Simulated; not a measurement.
# MgTe (P6_3mc): how ε∞ follows the gap

The empty bands of MgTe (P6_3mc) are shifted up rigidly by Δ, and ε∞ along x is computed for each shift. x, y and z are the Cartesian axes of the input cell.

Symmetry: P6_3mc, No. 186, hexagonal system. The conventional cell has a = 4.520 Å, b = 4.520 Å, c = 7.330 Å, α = 90.00°, β = 90.00°, γ = 120.00°. Te on site b is surrounded by 4 Mg at 2.74 to 2.82 Å. Around Mg on site b lie 4 Te at 2.74 to 2.82 Å.

Method: LDA, independent particles, k-mesh 6×6×3 with interpolation inside its cells, Gaussian parameter 0.1 eV.

Launch of the response step: `dft run input.yaml --threads 4 --pin off --max-ram 8192MiB --backend cpu --events-out ev --progress --plain --runs-dir out`. The series took 6.9 min in all, on 4 threads of Intel(R) Xeon(R) Processor @ 2.50GHz (Skylake/Cascade Lake) (shared host).

| Δ (eV) | ε∞ along x |
| --- | --- |
| 0.00 | 6.299 |
| 0.40 | 5.914 |
| 0.80 | ? |
| 1.20 | 5.298 |
| 1.60 | 5.048 |
| 2.00 | 4.826 |

With one effective transition at E₀ and fixed dipole strength, ε∞ − 1 = A/(E₀ + Δ), so 1/(ε∞ − 1) is linear in Δ.

Working, on the rows shown:

| x = Δ (eV) | y = 1/(ε∞ − 1) |
| --- | --- |
| 0 | 0.188715 |
| 0.4 | 0.2035 |
| 1.2 | 0.232666 |
| 1.6 | 0.247036 |
| 2 | 0.26137 |

Means: x̄ = 1.04, ȳ = 0.22666. Σ(x − x̄)(y − ȳ) = 0.09998, Σ(x − x̄)² = 2.752. Slope = 0.09998 / 2.752 = 0.03633; intercept = ȳ − slope · x̄ = 0.18888. Turned back into ε∞ along x, the line misses the rows shown by at most 0.0045.

Task: Fill in the last column of the withheld row.

Result: At x = 0.8 the line gives y = 0.21794, that is 5.588. The run gave 5.584, so the interpolation is off by 0.0045, 0.3 % of the range in the table.

Refitted with all rows, the slope is 0.03631 and the intercept 0.18893. These give E₀ = intercept/slope = 5.2 eV, far above the least direct gap of 2.32 eV: most of the screening comes from transitions well over the edge. Over the first step ε∞ falls by 15 % per eV. Excitons are left out and so are local fields; LDA gaps are as a rule too small. Spin-orbit coupling is left out.
